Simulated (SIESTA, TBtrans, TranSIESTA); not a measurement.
# 1,3-propanediamine between two Au chains (relaxed at zero bias, lead layers held): electron transport, part 2 of 2

The experiment to be met: break-junction conductances of alkanediamines with 2 to 8 carbon atoms on gold decay with β = 0.91 ± 0.03 per methylene group (Single-molecule circuits with well-defined molecular conductance (2006), arXiv cond-mat/0603281). Which level of theory is enough for the transmission of 1,3-propanediamine between two Au chains (relaxed at zero bias, lead layers held)? The current runs along the third cell vector; the first and last atoms are layers of the leads.

SIESTA 5.4.2, TranSIESTA 5.4.2 and TBtrans 5.4.2; PBE, numerical atomic orbitals (DZP), PseudoDojo norm-conserving files converted to PSML; other levels are named step by step (the session's first sound run).

So far, conductance (G₀): step 5 (transmission at zero bias, case PBE, DZP) 0.0211; step 7 (LDA PseudoDojo norm-conserving, case functional LDA) 0.0241. Also open channels of the lead: step 5 1.000; step 7 1.000.

## (9) T(E) at 0 V, case basis DZ

This step: PBE, numerical atomic orbitals (DZ), PseudoDojo norm-conserving files converted to PSML; open system by non-equilibrium Green functions (TBtrans 5.4.2).

Input file TBT.fdf:

```
TS.Voltage 0 eV
%block TBT.k
  1 0 0 0.0
  0 1 0 0.0
  0 0 1 0.0
%endblock TBT.k
%block TBT.Contour.line
  from -2.0125 eV to 2.0125 eV
  delta 0.025 eV
  method mid-rule
%endblock TBT.Contour.line
TBT.T.Bulk true
TBT.DOS.Gf true
TBT.T.Eig 3
TBT.Elecs.Eta 0.0001 eV
TBT.DOS.A true
TBT.Current.Orb true
%include DEV.fdf
```

Command:

```
$ OMP_NUM_THREADS=1 mpirun -n 4 tbtrans TBT.fdf > dz.tbt0.out
```

Wall time 1.3 s (4 MPI ranks of Arm Neoverse V2, shared host); peak memory 0.23 GiB.

One spin. Transmission against energy, zero at the Fermi level:

energy (eV), transmission and a bar:
```
   -2.000     0.0032 
   -1.800     0.0052 ##
   -1.600     0.0089 ####
   -1.400     0.0138 ########
   -1.200     0.0343 #####################
   -1.175     0.0471 ##############################
   -1.000     0.0159 #########
   -0.800     0.0124 #######
   -0.600     0.0112 ######
   -0.400     0.0109 ######
   -0.200     0.0103 #####
   -0.025     0.0172 ##########
    0.000     0.0170 ##########
    0.200     0.0122 #######
    0.400     0.0106 #####
    0.600     0.0092 #####
    0.800     0.0080 ####
    1.000     0.0068 ###
    1.200     0.0058 ##
    1.400     0.0048 ##
    1.600     0.0040 #
    1.800     0.0032 
    2.000     0.0025
```

The conductance is 0.0156 G0, 26 % under that of the case PBE, DZP.

## (10) Self-consistent junction, 0 V, case periodic cell

This step: PBE, numerical atomic orbitals (DZP), PseudoDojo norm-conserving files converted to PSML; periodic run of the junction (SIESTA 5.4.2).

Changed here: periodic cell. A periodic run needs no contour and no self-energies in its cycle; at zero bias it agrees with the open one where the leads screen well.

Input file DEV.fdf:

```
SystemLabel DEV
NumberOfAtoms 25
NumberOfSpecies 4
%block ChemicalSpeciesLabel
  1 79 Au
  2 1 H
  3 7 N
  4 6 C
%endblock ChemicalSpeciesLabel
LatticeConstant 1.0 Ang
%block LatticeVectors
  9.466413 0.000000 0.000000
  0.000000 9.000000 0.000000
  0.000000 0.000000 32.036877
%endblock LatticeVectors
AtomicCoordinatesFormat Ang
%block AtomicCoordinatesAndAtomicSpecies
  4.733207 4.500000 1.300000 1
  4.733207 4.500000 3.900000 1
  4.733207 4.500000 6.500000 1
  4.749726 4.500000 9.053708 1
  4.755377 4.500006 11.549659 1
  3.298658 3.668173 13.523510 2
  3.298552 5.332031 13.523480 2
  3.916551 4.499772 13.533591 3
  5.434880 3.602752 14.686757 2
  5.434866 5.397208 14.686786 2
  4.770430 4.500083 14.738356 4
  3.252279 3.604435 16.018434 2
  3.252268 5.395562 16.018436 2
  3.928975 4.499973 16.018422 4
  4.770430 4.500028 17.298481 4
  5.434868 5.397202 17.350073 2
  5.434876 3.602772 17.350082 2
  3.916516 4.499921 18.503227 3
  3.298552 5.331948 18.513333 2
  3.298604 3.668115 18.513347 2
  4.755371 4.500004 20.487159 1
  4.749741 4.500000 22.983158 1
  4.733207 4.500000 25.536877 1
  4.733207 4.500000 28.136877 1
  4.733207 4.500000 30.736877 1
%endblock AtomicCoordinatesAndAtomicSpecies
XC.Functional GGA
XC.Authors PBE
PAO.BasisSize DZP
PAO.EnergyShift 0.01 Ry
PAO.SplitNorm 0.15
Mesh.Cutoff 300 Ry
ElectronicTemperature 300 K
Spin non-polarized
MaxSCFIterations 200
SCF.MustConverge true
SCF.DM.Tolerance 0.0001
SCF.H.Tolerance 0.001 eV
SCF.Mixer.Method Pulay
SCF.Mixer.Weight 0.1
SCF.Mixer.History 10
WriteMullikenPop 1
%block kgrid.MonkhorstPack
  1 0 0 0.0
  0 1 0 0.0
  0 0 5 0.0
%endblock kgrid.MonkhorstPack
%block TS.Elecs
  Left
  Right
%endblock TS.Elecs
%block TS.Elec.Left
  HS ELEC.TSHS
  DM-init bulk
  chemical-potential Left
  semi-inf-direction -A3
  electrode-position 1
  bulk true
  Eta 0.0001 eV
  Out-of-core true
  tbt.Out-of-core false
%endblock TS.Elec.Left
%block TS.Elec.Right
  HS ELEC.TSHS
  DM-init bulk
  chemical-potential Right
  semi-inf-direction +A3
  electrode-position end -1
  bulk true
  Eta 0.0001 eV
  Out-of-core true
  tbt.Out-of-core false
%endblock TS.Elec.Right
%block TS.ChemPots
  Left
  Right
%endblock TS.ChemPots
%block TS.ChemPot.Left
  mu V/2
  contour.eq
    begin
      C-Left
      T-Left
    end
%endblock TS.ChemPot.Left
%block TS.Contour.C-Left
  part circle
  from -130.0 eV + V/2 to -10 kT + V/2
  points 40
  method g-legendre
%endblock TS.Contour.C-Left
%block TS.Contour.T-Left
  part tail
  from prev to inf
  points 10
  method g-fermi
%endblock TS.Contour.T-Left
%block TS.ChemPot.Right
  mu -V/2
  contour.eq
    begin
      C-Right
      T-Right
    end
%endblock TS.ChemPot.Right
%block TS.Contour.C-Right
  part circle
  from -130.0 eV - V/2 to -10 kT - V/2
  points 40
  method g-legendre
%endblock TS.Contour.C-Right
%block TS.Contour.T-Right
  part tail
  from prev to inf
  points 10
  method g-fermi
%endblock TS.Contour.T-Right
TS.Elecs.Neglect.Principal true
TS.Contours.Eq.Pole 2.5 eV
%block TS.Contours.nEq
  neq
%endblock TS.Contours.nEq
%block TS.Contour.nEq.neq
  part line
  from -|V|/2 - 5 kT to |V|/2 + 5 kT
  delta 0.02 eV
  method mid-rule
%endblock TS.Contour.nEq.neq
SaveElectrostaticPotential true
DM.UseSaveDM true
SolutionMethod diagon
TS.HS.Save true
```

Command:

```
$ OMP_NUM_THREADS=1 mpirun -n 4 siesta DEV.fdf > periodic.scf0.out
```

Run time: 18 s. Hardware: 4 MPI ranks; peak memory 1.2 GiB.

Counted from each run's Fermi level, the end layer's on-site energies lie 0.057 eV from those of the bulk electrode, a step that scatters a little.

## (11) Transmission at zero bias, case periodic cell

This step: PBE, numerical atomic orbitals (DZP), PseudoDojo norm-conserving files converted to PSML; Hamiltonian of the periodic cell between leads' self-energies (TBtrans 5.4.2).

TBT.fdf: that of step 9 with these lines changed.

```diff
@@ -1,2 +1,3 @@
 TS.Voltage 0 eV
+TBT.HS DEV.TSHS
 %block TBT.k
```

Command:

```
$ OMP_NUM_THREADS=1 mpirun -n 4 tbtrans TBT.fdf > periodic.tbt0.out
```

The job ended after 1.8 s (4 MPI ranks; peak memory 0.23 GiB).

One spin. Table of transmission by energy, zero at the Fermi level:

energy (eV), transmission and a bar:
```
   -2.000     0.0454 #################
   -1.900     0.0170 ######
   -1.800     0.0059 ##
   -1.700     0.0044 ##
   -1.600     0.0056 ##
   -1.500     0.0077 ###
   -1.400     0.0104 ####
   -1.300     0.0138 #####
   -1.200     0.0192 #######
   -1.100     0.0325 ############
   -1.025     0.0784 ##############################
   -1.000     0.0395 ###############
   -0.900     0.0228 #########
   -0.800     0.0186 #######
   -0.700     0.0167 ######
   -0.600     0.0158 ######
   -0.500     0.0153 ######
   -0.400     0.0150 ######
   -0.300     0.0147 ######
   -0.200     0.0141 #####
   -0.100     0.0167 ######
   -0.025     0.0198 #######
    0.000     0.0159 ######
    0.100     0.0127 #####
    0.200     0.0108 ####
    0.300     0.0092 ###
    0.400     0.0079 ###
    0.500     0.0069 ##
    0.600     0.0059 ##
    0.700     0.0052 ##
    0.800     0.0045 ##
    0.900     0.0039 #
    1.000     0.0034 #
    1.100     0.0030 #
    1.200     0.0026 #
    1.300     0.0022 #
    1.400     0.0019 #
    1.500     0.0016 
    1.600     0.0013 
    1.700     0.0010 
    1.800     0.0008 
    1.900     0.0006 
    2.000     0.0004
```

The conductance is 0.0164 G0, 22 % under that of the case PBE, DZP.

## (12) The junction at zero bias, case basis TZP

This step: PBE, numerical atomic orbitals (TZP), PseudoDojo norm-conserving files converted to PSML; open system by non-equilibrium Green functions (TranSIESTA 5.4.2).

Changed here: basis TZP. A smaller basis is cheaper as a rule and a larger one more complete; the conductance shows what that is worth. The electrode was run again at this level first.

DEV.fdf: that of step 10 with these lines changed.

```diff
@@ -45,3 +45,3 @@
 XC.Authors PBE
-PAO.BasisSize DZP
+PAO.BasisSize TZP
 PAO.EnergyShift 0.01 Ry
@@ -53,4 +53,6 @@
 SCF.MustConverge true
-SCF.DM.Tolerance 0.0001
-SCF.H.Tolerance 0.001 eV
+SCF.DM.Tolerance 0.002
+SCF.H.Tolerance 0.03 eV
+TS.SCF.DM.Tolerance 0.0001
+TS.SCF.H.Tolerance 2.205e-04 Ry
 SCF.Mixer.Method Pulay
@@ -147,3 +149,5 @@
 DM.UseSaveDM true
-SolutionMethod diagon
-TS.HS.Save true
+SolutionMethod transiesta
+TS.Voltage 0 eV
+TS.SCF.dQ.Converge false
+TS.Contours.nEq.Eta 0.005 eV
```

Command:

```
$ OMP_NUM_THREADS=1 mpirun -n 4 siesta DEV.fdf > tzp.scf0.out
```

Wall time 30 s (4 MPI ranks); peak memory 1.3 GiB.

The open region is not held to a fixed charge; it ends 0.10 electron under neutrality, which is much: levels can be shifted.

## (13) Transmission at zero bias, case basis TZP

This step: PBE, numerical atomic orbitals (TZP), PseudoDojo norm-conserving files converted to PSML; open system by non-equilibrium Green functions (TBtrans 5.4.2).

TBT.fdf: that of step 11 with these lines changed.

```diff
@@ -1,3 +1,2 @@
 TS.Voltage 0 eV
-TBT.HS DEV.TSHS
 %block TBT.k
```

Command:

```
$ OMP_NUM_THREADS=1 mpirun -n 4 tbtrans TBT.fdf > tzp.tbt0.out
```

It took 3 s on 4 MPI ranks; peak memory 0.24 GiB.

One spin. The transmission by energy, zero at the Fermi level:

energy (eV), log10 transmission and a bar from the least value:
```
   -2.000       -1.3 ###################
   -1.975       -0.3 ##############################
   -1.800       -1.7 ###############
   -1.600       -2.4 #######
   -1.400       -2.1 ###########
   -1.200       -1.8 ##############
   -1.000       -1.5 #################
   -0.800       -1.7 ###############
   -0.600       -1.8 ##############
   -0.400       -1.8 ##############
   -0.200       -1.8 ##############
    0.000       -1.7 ###############
    0.200       -2.0 ############
    0.400       -2.1 ###########
    0.600       -2.2 #########
    0.800       -2.3 ########
    1.000       -2.4 #######
    1.200       -2.5 ######
    1.400       -2.6 #####
    1.600       -2.8 ####
    1.800       -2.9 ##
    2.000       -3.1
```

The conductance is 0.0219 G0, 3.8 % over that of the case PBE, DZP.

## (14) The ladder of levels

This step: transmission of one junction over levels of basis, functional and code, with cost (SIESTA post-processed).

The levels are set side by side. They share one geometry, unless a row names other leads, so they differ by the settings that each row names.

Times from shared hosts. Ladder, by row:

```csv
level,program,"T at E_F, sum over listed spins",conductance (G0),r.m.s. of T(E) from the first row,"core-minutes, all zero-bias steps"
"PBE, DZP",TBtrans,0.02031,0.02107,0,2.05
functional LDA,TBtrans,0.02468,0.02412,0.04534,1.51
basis DZ,TBtrans,0.01703,0.01563,0.03265,1.7
periodic cell,TBtrans,0.01592,0.01642,0.02795,1.61
basis TZP,TBtrans,0.02136,0.02188,0.0174,2.58
```

1e-10 stands for smaller values and for energies where a level's lead has no channel. Transmission against energy, zero at the Fermi level:

```csv
energy (eV),"PBE, DZP",functional LDA,basis DZ,periodic cell,basis TZP
-2.0000,0.158,0.0420,0.00316,0.0454,0.0526
-1.9250,0.0689,0.522,0.00314,0.0223,0.0783
-1.7500,0.0105,0.0138,0.00610,0.00457,0.0111
-1.5000,0.00524,0.00531,0.0110,0.00773,0.00497
-1.2500,0.0131,0.0142,0.0237,0.0161,0.0127
-1.1750,0.0168,0.0182,0.0471,0.0213,0.0161
-1.0000,0.0337,0.0319,0.0159,0.0395,0.0332
-0.7500,0.0202,0.0207,0.0121,0.0175,0.0201
-0.5000,0.0167,0.0174,0.0110,0.0153,0.0165
-0.2500,0.0160,0.0168,0.0106,0.0145,0.0155
0.0000,0.0203,0.0247,0.0170,0.0159,0.0214
0.2500,0.00995,0.0108,0.0117,0.01000,0.00990
0.5000,0.00663,0.00696,0.00987,0.00686,0.00657
0.7500,0.00483,0.00498,0.00829,0.00483,0.00481
1.0000,0.00363,0.00369,0.00684,0.00342,0.00365
1.2500,0.00272,0.00272,0.00554,0.00238,0.00276
1.5000,0.00196,0.00193,0.00438,0.00157,0.00201
1.7500,0.00130,0.00125,0.00336,9.1e-4,0.00135
2.0000,7.2e-4,6.6e-4,0.00247,3.8e-4,7.6e-4
```

## (15) The junction at zero bias: shift = 0.03

This step: PBE, numerical atomic orbitals (DZP), PseudoDojo norm-conserving files converted to PSML; open system by non-equilibrium Green functions (TranSIESTA 5.4.2).

Changed here: energy shift 0.03 Ry. The energy shift sets how far the orbitals reach: a smaller one gives longer tails, which matter for tunnelling. The electrode was run again at this level first.

DEV.fdf: that of step 12 with these lines changed.

```diff
@@ -45,4 +45,4 @@
 XC.Authors PBE
-PAO.BasisSize TZP
-PAO.EnergyShift 0.01 Ry
+PAO.BasisSize DZP
+PAO.EnergyShift 0.03 Ry
 PAO.SplitNorm 0.15
```

Command:

```
$ OMP_NUM_THREADS=1 mpirun -n 4 siesta DEV.fdf > dzp.v0.scf0.out
```

The job ended after 22 s (4 MPI ranks; peak memory 1.1 GiB).

The open region is not held to a fixed charge; it ends 0.17 electron under neutrality, which is much: levels can be shifted. The largest force on an atom between the electrode layers and over 3 Å from them is 0.71 eV/Å.

## (16) T(E) at 0 V: shift = 0.03

This step: PBE, numerical atomic orbitals (DZP), PseudoDojo norm-conserving files converted to PSML; open system by non-equilibrium Green functions (TBtrans 5.4.2).

TBT.fdf is that of step 13.

Command:

```
$ OMP_NUM_THREADS=1 mpirun -n 4 tbtrans TBT.fdf > dzp.v0.tbt0.out
```

Run time: 1.8 s. Hardware: 4 MPI ranks; peak memory 0.24 GiB.

One spin. Table of transmission by energy, zero at the Fermi level:

energy (eV), transmission and a bar:
```
   -2.000      0.029 ####
   -1.900      0.024 ###
   -1.800      0.015 ##
   -1.700      0.007 #
   -1.600      0.008 #
   -1.500      0.213 ##############################
   -1.400      0.006 #
   -1.300      0.012 ##
   -1.200      0.017 ##
   -1.100      0.025 ###
   -1.000      0.020 ###
   -0.900      0.017 ##
   -0.800      0.015 ##
   -0.700      0.014 ##
   -0.600      0.013 ##
   -0.500      0.013 ##
   -0.400      0.012 ##
   -0.300      0.009 #
   -0.200      0.016 ##
   -0.100      0.024 ###
    0.000      0.039 #####
    0.100      0.016 ##
    0.200      0.011 #
    0.300      0.009 #
    0.400      0.007 #
    0.500      0.006 #
    0.600      0.005 #
    0.700      0.005 #
    0.800      0.004 
    0.900      0.004 
    1.000      0.003 
    1.100      0.003 
    1.200      0.003 
    1.300      0.002 
    1.400      0.002 
    1.500      0.002 
    1.600      0.002 
    1.700      0.001 
    1.800      0.001 
    1.900      0.001 
    2.000      0.001
```

The conductance is 0.0306 G0, 45 % over that of the case PBE, DZP. That is a thermal mean; T at the Fermi level itself gives 0.0388 G0.

## (17) What came out

```
conductance, PBE, DZP                                                                : 0.0211 G₀
conductance, functional LDA                                                          : 0.0241 G₀
conductance, basis DZ                                                                : 0.0156 G₀
conductance, periodic cell                                                           : 0.0164 G₀
conductance, basis TZP                                                               : 0.0219 G₀
conductance, energy shift 0.03 Ry                                                    : 0.0306 G₀
largest force component left on a free atom in the relaxation shown, at its settings : 0.0459 eV/Å
```

What this shows: The conductance is 0.0211 G0 by PBE, DZP and spans 0.0156 (basis DZ) to 0.0241 G0 (functional LDA) over the 5 levels of the ladder counted here; side tests aren't counted. So the choice matters moderately. In the case PBE, DZP the junction passes 1.2 % of what the lead's channels allow (their thermal mean is 1.78), which is tunnelling. Among rungs that give a conductance the cost spans 1.5 to 2.6 core-minutes on shared hosts, where costs within about 30 % count as alike and the number of cycles enters too; among the ladder's rungs the cheapest within 10 % of the conductance by PBE, DZP is PBE, DZP or basis TZP, a match at the Fermi level that need not hold over the whole curve. The open region's charge is off by over 0.1 electron in 5 of the runs shown, so levels there can be shifted. Semilocal functionals misplace molecular levels, as a rule towards the Fermi level. A band edge of the lead lies within 0.04 eV of the Fermi level in the cases PBE, DZP, functional LDA, basis DZ, periodic cell and basis TZP, so small shifts move those values. The leads are evenly spaced chains of single atoms, an idealisation: real ones can dimerise or buckle, and some carry moments. Spin-orbit coupling is left out. Of the session's 20 records, 5 are not shown: repeated electrode runs and relaxations, cycles of the same form as earlier ones, some side tests of settings, or summaries that rest on unsound runs.

[Logs are printed without paths, hosts, clocks, repeated set-up lines and the standing remarks that a program may print on its own settings, such as how far it seeks lower states.]

[Hosts, paths, dates, database ids (printed as entryN), source tags and the programs' standing remarks are cut or masked in the printed files.]
